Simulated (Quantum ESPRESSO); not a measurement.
# The (001) face of hcp Sc (6-atom slab): surface electronic structure, part 2 of 6

How far below the vacuum do the levels of the (001) face of hcp Sc (6-atom slab) lie, and where along the normal do they sit?

Quantum ESPRESSO 7.5; DFT, PBEsol, plane waves, ultrasoft GBRV pseudopotentials, scalar-relativistic.

So far. Step 2 (The crystal that the slab is cut from): The run ends at a pressure of -3.10 GPa.

## Step 3: Relaxation

System of this step: Sc. The cell holds 6 atoms: 6 Sc. Its edges and angles: a = 3.309 Å, b = 3.309 Å, c = 29.183 Å, α = 90.0°, β = 90.0°, γ = 120.0°. It derives from Sc. How the cell was made: stoichiometric; both faces alike. Regions: L1, 1 atom (1 Sc); L2, 1 atom (1 Sc); L3, 1 atom (1 Sc); rest, 3 atoms (3 Sc). Vacuum lies along c.

Levels and vacuum steps follow bond lengths, so the atoms are relaxed first. 2 atoms are held to stand for the bulk.

relax.in reads:

```
&control
  calculation = 'relax'
  prefix = 'pes'
  outdir = './tmp'
  pseudo_dir = './pp'
  tprnfor = .true.
  nstep = 45
  forc_conv_thr = 0.00117
/
&system
  ibrav = 0
  nat = 6
  ntyp = 1
  ecutwfc = 40.0
  ecutrho = 200.0
  occupations = 'smearing'
  nbnd = 41
  smearing = 'fd'
  degauss = 0.00367
/
&electrons
  conv_thr = 3.6e-08
  mixing_beta = 0.3
  electron_maxstep = 120
  mixing_mode = 'local-TF'
/
&ions
/
ATOMIC_SPECIES
Sc 44.9559 sc_pbesol_v1.uspp.F.UPF
CELL_PARAMETERS angstrom
 3.309000000 0.000000000 0.000000000
 -1.654500000 2.865678061 0.000000000
 0.000000000 0.000000000 29.183250000
ATOMIC_POSITIONS crystal
Sc 0.333333333 0.666666667 0.725870148
Sc 0.666666667 0.333333333 0.635522089
Sc 0.333333333 0.666666667 0.545174030 0 0 0
Sc 0.666666667 0.333333333 0.454825970 0 0 0
Sc 0.333333333 0.666666667 0.364477911
Sc 0.666666667 0.333333333 0.274129852
K_POINTS automatic
12 12 1 0 0 0
```

Launch:

```bash
$ OMP_NUM_THREADS=1 mpirun -n 4 pw.x -nk 4 -in relax.in > relax.out
```

What it wrote:

```text
[banner, memory and clock lines left out]
Program PWSCF v.7.5 starts

          URL

     Message from routine setup:
     using ibrav=0 with symmetry is DISCOURAGED, use correct ibrav instead

     G-vector sticks info

     bravais-lattice index     =            0
     lattice parameter (alat)  =       6.2531  a.u.
     unit-cell volume          =    1867.4734 (a.u.)^3
     number of atoms/cell      =            6
     number of atomic types    =            1
     number of electrons       =        66.00
     number of Kohn-Sham states=           41
     kinetic-energy cutoff     =      40.0000  Ry
     charge density cutoff     =     200.0000  Ry
     scf convergence threshold =      3.6E-08
     mixing beta               =       0.3000
     number of iterations used =            8  local-TF  mixing
     energy convergence thresh.=      1.0E-04
     force convergence thresh. =      1.2E-03
     Exchange-correlation= SLA  PW   PSX  PSC
                           (   1   4  10   8   0   0   0)
     nstep                     =           45

     celldm(1)=   6.253104  celldm(2)=   0.000000  celldm(3)=   0.000000
     celldm(4)=   0.000000  celldm(5)=   0.000000  celldm(6)=   0.000000

     crystal axes: (cart. coord. in units of alat)
               a(1) = (   1.000000   0.000000   0.000000 )
               a(2) = (  -0.500000   0.866025   0.000000 )
               a(3) = (   0.000000   0.000000   8.819356 )

     reciprocal axes: (cart. coord. in units 2 pi/alat)
               b(1) = (  1.000000  0.577350 -0.000000 )
               b(2) = (  0.000000  1.154701  0.000000 )
               b(3) = (  0.000000 -0.000000  0.113387 )

     PseudoPot. # 1 for Sc read from file:
     ./pp/sc_pbesol_v1.uspp.F.UPF
     Pseudo is Ultrasoft + core correction, Zval = 11.0
     Generated by new atomic code, or converted to UPF format
     Using radial grid of  849 points,  6 beta functions with:
                l(1) =   0
                l(2) =   0
                l(3) =   1
                l(4) =   1
                l(5) =   2
                l(6) =   2
     Q(r) pseudized with  6 coefficients,  rinner =    1.200   1.200   1.200
                                                       1.200   1.200

     atomic species   valence    mass     pseudopotential
     Sc               11.00    44.95590     Sc( 1.00)

     12 Sym. Ops., with inversion, found

   Cartesian axes

     site n.     atom                  positions (alat units)
         1        Sc     tau(   1) = (  -0.0000000   0.5773503   6.4017075  )
         2        Sc     tau(   2) = (   0.5000000   0.2886751   5.6048957  )
         3        Sc     tau(   3) = (  -0.0000000   0.5773503   4.8080840  )
         4        Sc     tau(   4) = (   0.5000000   0.2886751   4.0112723  )
         5        Sc     tau(   5) = (  -0.0000000   0.5773503   3.2144606  )
         6        Sc     tau(   6) = (   0.5000000   0.2886751   2.4176488  )

     number of k points=    19  Fermi-Dirac smearing, width (Ry)=  0.0037
                       cart. coord. in units 2pi/alat
        k(    1) = (   0.0000000   0.0000000   0.0000000), wk =   0.0138889
        k(    2) = (   0.0000000   0.0962250   0.0000000), wk =   0.0833333
        k(    3) = (   0.0000000   0.1924501   0.0000000), wk =   0.0833333
        k(    4) = (   0.0000000   0.2886751   0.0000000), wk =   0.0833333
        k(    5) = (   0.0000000   0.3849002   0.0000000), wk =   0.0833333
        k(    6) = (   0.0000000   0.4811252   0.0000000), wk =   0.0833333
        k(    7) = (   0.0000000  -0.5773503   0.0000000), wk =   0.0416667
        k(    8) = (   0.0833333   0.1443376   0.0000000), wk =   0.0833333
        k(    9) = (   0.0833333   0.2405626   0.0000000), wk =   0.1666667
        k(   10) = (   0.0833333   0.3367877   0.0000000), wk =   0.1666667
        k(   11) = (   0.0833333   0.4330127   0.0000000), wk =   0.1666667
        k(   12) = (   0.0833333   0.5292377   0.0000000), wk =   0.1666667
        k(   13) = (   0.1666667   0.2886751   0.0000000), wk =   0.0833333
        k(   14) = (   0.1666667   0.3849002   0.0000000), wk =   0.1666667
        k(   15) = (   0.1666667   0.4811252   0.0000000), wk =   0.1666667
        k(   16) = (   0.1666667   0.5773503   0.0000000), wk =   0.0833333
        k(   17) = (   0.2500000   0.4330127   0.0000000), wk =   0.0833333
        k(   18) = (   0.2500000   0.5292377   0.0000000), wk =   0.1666667
        k(   19) = (   0.3333333   0.5773503   0.0000000), wk =   0.0277778

     Dense  grid:    89139 G-vectors     FFT dimensions: (  30,  30, 250)

     Smooth grid:    63991 G-vectors     FFT dimensions: (  25,  25, 225)

     Check: negative core charge=   -0.000003

     Initial potential from superposition of free atoms

     starting charge      65.9865, renormalised to      66.0000

     negative rho (up, down):  8.059E-04 0.000E+00
     Starting wfcs are   78 randomized atomic wfcs

     per-process dynamical memory:    86.5 Mb

     Self-consistent Calculation

     iteration #  1     ecut=    40.00 Ry     beta= 0.30
     Davidson diagonalization with overlap
     ethr =  1.00E-02,  avg # of iterations =  2.0

     negative rho (up, down):  4.047E-05 0.000E+00

     total energy              =    -565.40955196 Ry
     estimated scf accuracy    <       5.01238316 Ry

     iteration #  2     ecut=    40.00 Ry     beta= 0.30
     Davidson diagonalization with overlap
     ethr =  7.59E-03,  avg # of iterations =  1.0

     negative rho (up, down):  8.783E-08 0.000E+00

     total energy              =    -565.32081874 Ry
     estimated scf accuracy    <       1.94141129 Ry

     iteration #  3     ecut=    40.00 Ry     beta= 0.30
     Davidson diagonalization with overlap
     ethr =  2.94E-03,  avg # of iterations =  1.0

     total energy              =    -565.32025427 Ry
     estimated scf accuracy    <       0.28443178 Ry

     iteration #  4     ecut=    40.00 Ry     beta= 0.30
     Davidson diagonalization with overlap
     ethr =  4.31E-04,  avg # of iterations =  5.7

     negative rho (up, down):  2.313E-08 0.000E+00

     total energy              =    -565.30912993 Ry
     estimated scf accuracy    <       0.36420425 Ry

     iteration #  5     ecut=    40.00 Ry     beta= 0.30
     Davidson diagonalization with overlap
     ethr =  4.31E-04,  avg # of iterations =  1.8

     negative rho (up, down):  8.960E-08 0.000E+00

     total energy              =    -565.36085702 Ry
     estimated scf accuracy    <       1.71978248 Ry

     iteration #  6     ecut=    40.00 Ry     beta= 0.30
     Davidson diagonalization with overlap
[...]
atom    5 type  1   force =     0.00000000    0.00000000   -0.00146900
     atom    6 type  1   force =     0.00000000    0.00000000    0.01054517

     Total force =     0.015057     Total SCF correction =     0.000102
     Energy error            =      8.8E-04 Ry
     Gradient error          =      1.1E-02 Ry/Bohr

     number of scf cycles    =   5
     number of bfgs steps    =   4

     energy             old  =    -565.3345534004 Ry
     energy             new  =    -565.3354297233 Ry

     CASE: energy            _new < energy            _old

     new trust radius        =       0.0535661670 bohr
     new conv_thr            =       0.0000000032 Ry

ATOMIC_POSITIONS (crystal)
Sc               0.3333333330        0.6666666670        0.7232701757
Sc               0.6666666670        0.3333333330        0.6364547961
Sc               0.3333333330        0.6666666670        0.5451740300    0   0   0
Sc               0.6666666670        0.3333333330        0.4548259700    0   0   0
Sc               0.3333333330        0.6666666670        0.3635452039
Sc               0.6666666670        0.3333333330        0.2767298243

     XML data file
     NEW-OLD atomic charge density approx. for the potential

     Check: negative core charge=   -0.000003

[...]
per-process dynamical memory:    95.3 Mb

     Self-consistent Calculation

[...]
End of self-consistent calculation

[...]
k = 0.0000-0.5774 0.0000 (  7984 PWs)   bands (ev):

[...]
k = 0.2
[... cut ...]
[...]
End of self-consistent calculation

[...]
k = 0.0000-0.5774 0.0000 (  7984 PWs)   bands (ev):

[...]
4.5502

          k = 0.1667 0.5774 0.0000 (  7972 PWs)   bands (ev):

[...]
4.4769

          k = 0.2500 0.4330 0.0000 (  7956 PWs)   bands (ev):

[...]
4.4441

          k = 0.2500 0.5292 0.0000 (  7947 PWs)   bands (ev):

[...]
4.2915

          k = 0.3333 0.5774 0.0000 (  7914 PWs)   bands (ev):

[...]
4.0996

     the Fermi energy is     3.3760 ev

!    total energy              =    -565.33768938 Ry
[...]
smearing contrib. (-TS)   =      -0.00983139 Ry
     internal energy E=F+TS    =    -565.32785799 Ry

     The total energy is F=E-TS. E is the sum of the following terms:
     one-electron contribution =   -3537.64212024 Ry
     hartree contribution      =    1765.40798465 Ry
     xc contribution           =     -78.85522091 Ry
     ewald contribution        =    1285.76149850 Ry

     convergence has been achieved in  30 iterations

[...]
Forces acting on atoms (cartesian axes, Ry/au):

     atom    1 type  1   force =     0.00000000    0.00000000   -0.00015002
     atom    2 type  1   force =     0.00000000    0.00000000   -0.00944140
     atom    3 type  1   force =    -0.00000000   -0.00000000    0.00078573
     atom    4 type  1   force =     0.00000000    0.00000000   -0.00078573
     atom    5 type  1   force =     0.00000000    0.00000000    0.00944140
     atom    6 type  1   force =     0.00000000    0.00000000    0.00015002

     Total force =     0.013354     Total SCF correction =     0.000085
     Energy error            =      2.9E-04 Ry
     Gradient error          =      9.4E-03 Ry/Bohr

     number of scf cycles    =   9
     number of bfgs steps    =   8

     energy             old  =    -565.3373956798 Ry
     energy             new  =    -565.3376893849 Ry

     CASE: energy            _new < energy            _old

     new trust radius        =       0.0472471504 bohr
     new conv_thr            =       0.0000000011 Ry

ATOMIC_POSITIONS (crystal)
Sc               0.3333333330        0.6666666670        0.7195003975
Sc               0.6666666670        0.3333333330        0.6361472010
Sc               0.3333333330        0.6666666670        0.5451740300    0   0   0
Sc               0.6666666670        0.3333333330        0.4548259700    0   0   0
Sc               0.3333333330        0.6666666670        0.3638527990
Sc               0.6666666670        0.3333333330        0.2804996025

     XML data file
     NEW-OLD atomic charge density approx. for the potential

     Check: negative core charge=   -0.000003

[...]
per-process dynamical memory:    95.3 Mb

     Self-consistent Calculation

[...]
total energy              =    -565.33811269 Ry
     estimated scf accuracy    <       0.00000097 Ry

     iteration # 13     ecut=    40.00 Ry     beta= 0.30
     Davidson diagonalization with overlap
     ethr =  2.69E-10,  avg # of iterations =  3.6

     negative rho (up, down):  9.127E-04 0.000E+00

     total energy              =    -565.33811262 Ry
     estimated scf accuracy    <       0.00000023 Ry

     iteration # 14     ecut=    40.00 Ry     beta= 0.30
     Davidson diagonalization with overlap
     ethr =  2.69E-10,  avg # of iterations =  5.1

     negative rho (up, down):  9.135E-04 0.000E+00

     total energy              =    -565.33811268 Ry
     estimated scf accuracy    <       0.00000030 Ry

     iteration # 15     ecut=    40.00 Ry     beta= 0.30
     Davidson diagonalization with overlap
     ethr =  2.69E-10,  avg # of iterations =  1.0

     negative rho (up, down):  9.160E-04 0.000E+00

     total energy              =    -565.33811267 Ry
     estimated scf accuracy    <       0.00000013 Ry

     iteration # 16     ecut=    40.00 Ry     beta= 0.30
     Davidson diagonalization with overlap
     ethr =  1.94E-10,  avg # of iterations =  2.2

     negative rho (up, down):  9.161E-04 0.000E+00

     total energy              =    -565.33811267 Ry
     estimated scf accuracy    <       0.00000002 Ry

     iteration # 17     ecut=    40.00 Ry     beta= 0.30
     Davidson diagonalization with overlap
     ethr =  3.11E-11,  avg # of iterations =  5.1

     negative rho (up, down):  9.172E-04 0.000E+00

     total energy              =    -565.33811267 Ry
     estimated scf accuracy    <       0.00000002 Ry

     iteration # 18     ecut=    40.00 Ry     beta= 0.30
     Davidson diagonalization with overlap
     ethr =  2.71E-11,  avg # of iterations =  1.0

     negative rho (up, down):  9.175E-04 0.000E+00

     total energy              =    -565.33811267 Ry
     estimated scf accuracy    <          4.2E-09 Ry

     iteration # 19     ecut=    40.00 Ry     beta= 0.30
     Davidson diagonalization with overlap
     ethr =  6.44E-12,  avg # of iterations =  2.5

     negative rho (up, down):  9.180E-04 0.000E+00

     total energy              =    -565.33811267 Ry
     estimated scf accuracy    <          3.0E-09 Ry

     iteration # 20     ecut=    40.00 Ry     beta= 0.30
     Davidson diagonalization with overlap
     ethr =  4.52E-12,  avg # of iterations =  4.6

     negative rho (up, down):  9.184E-04 0.000E+00

     End of self-consistent calculation

          k = 0.0000 0.0000 0.0000 (  8019 PWs)   bands (ev):

[...]
5.0326

          k = 0.0000 0.0962 0.0000 (  8003 PWs)   bands (ev):

[...]
-1.4492  -1.0754  -0.5040   0.2754   1.0932   1.6559   3.4482   3.4529
     3.7426   3.9894   4.4752   4.6201   4.6437   4.7096   4.8160   4.8474
     4.9862

          k = 0.0000 0.1925 0.0000 (  7989 PWs)   bands (ev):

   -46.1158 -46.1158 -45.8806 -45.8533 -45.6320 -45.6319 -24.9344 -24.9340
   -24.7547 -24.7534 -24.7008 -24.6961 -24.6961 -24.5722 -24.5072 -24.4958
   -24.4791 -24.4447 -24.3338 -24.3214 -24.2662 -24.2643 -24.2181 -24.2179
    -1.0128  -0.6489  -0.0947   0.6583   1.4514   2.0098   3.4473   3.4744
     3.5057   3.7831   4.2257   4.2885   4.3131   4.5095   4.7086   4.9016
     4.9828

          k = 0.0000 0.2887 0.0000 (  7975 PWs)   bands (ev):

   -46.1069 -46.1069 -45.8698 -45.8467 -45.6240 -45.6240 -24.9201 -24.9201
   -24.8241 -24.8239 -24.7126 -24.7126 -24
```

Elapsed: 9.6 min, on 4 MPI ranks of Intel Xeon Platinum 8375C at 2.90GHz (Ice Lake), shared host; 38 min of CPU time.

The steps of the relaxation:

```
step  energy less that of the first step (eV)  largest force (eV/Å)
   1                                   0.0000                0.3710
   2                                  -0.0067                0.3618
   3                                  -0.0135                0.3403
   4                                  -0.0228                0.3128
   5                                  -0.0348                0.2711
   6                                  -0.0483                0.2036
   7                                  -0.0589                0.1658
   8                                  -0.0615                0.2124
   9                                  -0.0655                0.2427
  10                                  -0.0713                0.2537
  11                                  -0.0811                0.2392
  12                                  -0.0942                0.1617
  13                                  -0.0991                0.2032
  14                                  -0.0998                0.2002
```

The atoms that moved most (Å):

```
atom     dx     dy      dz  length
 Sc1  0.000  0.000  -0.305   0.305
 Sc6  0.000  0.000   0.305   0.305
 Sc5  0.000  0.000   0.103   0.103
 Sc2  0.000  0.000  -0.103   0.103
```

The relaxed structure:

```cif
data_structure
_symmetry_space_group_name_H-M 'P 1'
_symmetry_Int_Tables_number 1
_cell_length_a 3.3090
_cell_length_b 3.3090
_cell_length_c 29.1833
_cell_angle_alpha 90.000
_cell_angle_beta 90.000
_cell_angle_gamma 120.000
_cell_volume 276.73
loop_
_atom_site_label
_atom_site_type_symbol
_atom_site_fract_x
_atom_site_fract_y
_atom_site_fract_z
_atom_site_occupancy
Sc1 Sc 0.33333 0.66667 0.71543 1
Sc2 Sc 0.66667 0.33333 0.63199 1
Sc3 Sc 0.33333 0.66667 0.54517 1
Sc4 Sc 0.66667 0.33333 0.45483 1
Sc5 Sc 0.33333 0.66667 0.36801 1
Sc6 Sc 0.66667 0.33333 0.28457 1
```

Numbers from this step:

```
free energy  : -7691.8454 eV
Fermi energy : 3.354 eV
```

The relaxation ends 17 meV an atom lower, with a reported largest force of 0.20 eV/Å.

(Continued in part 3 of 6.)

[Logs are printed without paths, hosts, clocks, repeated set-up lines and the standing remarks that a program may print on its own settings, such as how far it seeks lower states.]

[Hosts, paths, dates, database ids (printed as entryN), source tags and the programs' standing remarks are cut or masked in the printed files.]

[Maps of the electrostatic potential energy from the unnamed code leave out the sawtooth potential of an applied field or a dipole correction, so their vacuum need not be flat; work functions include it.]
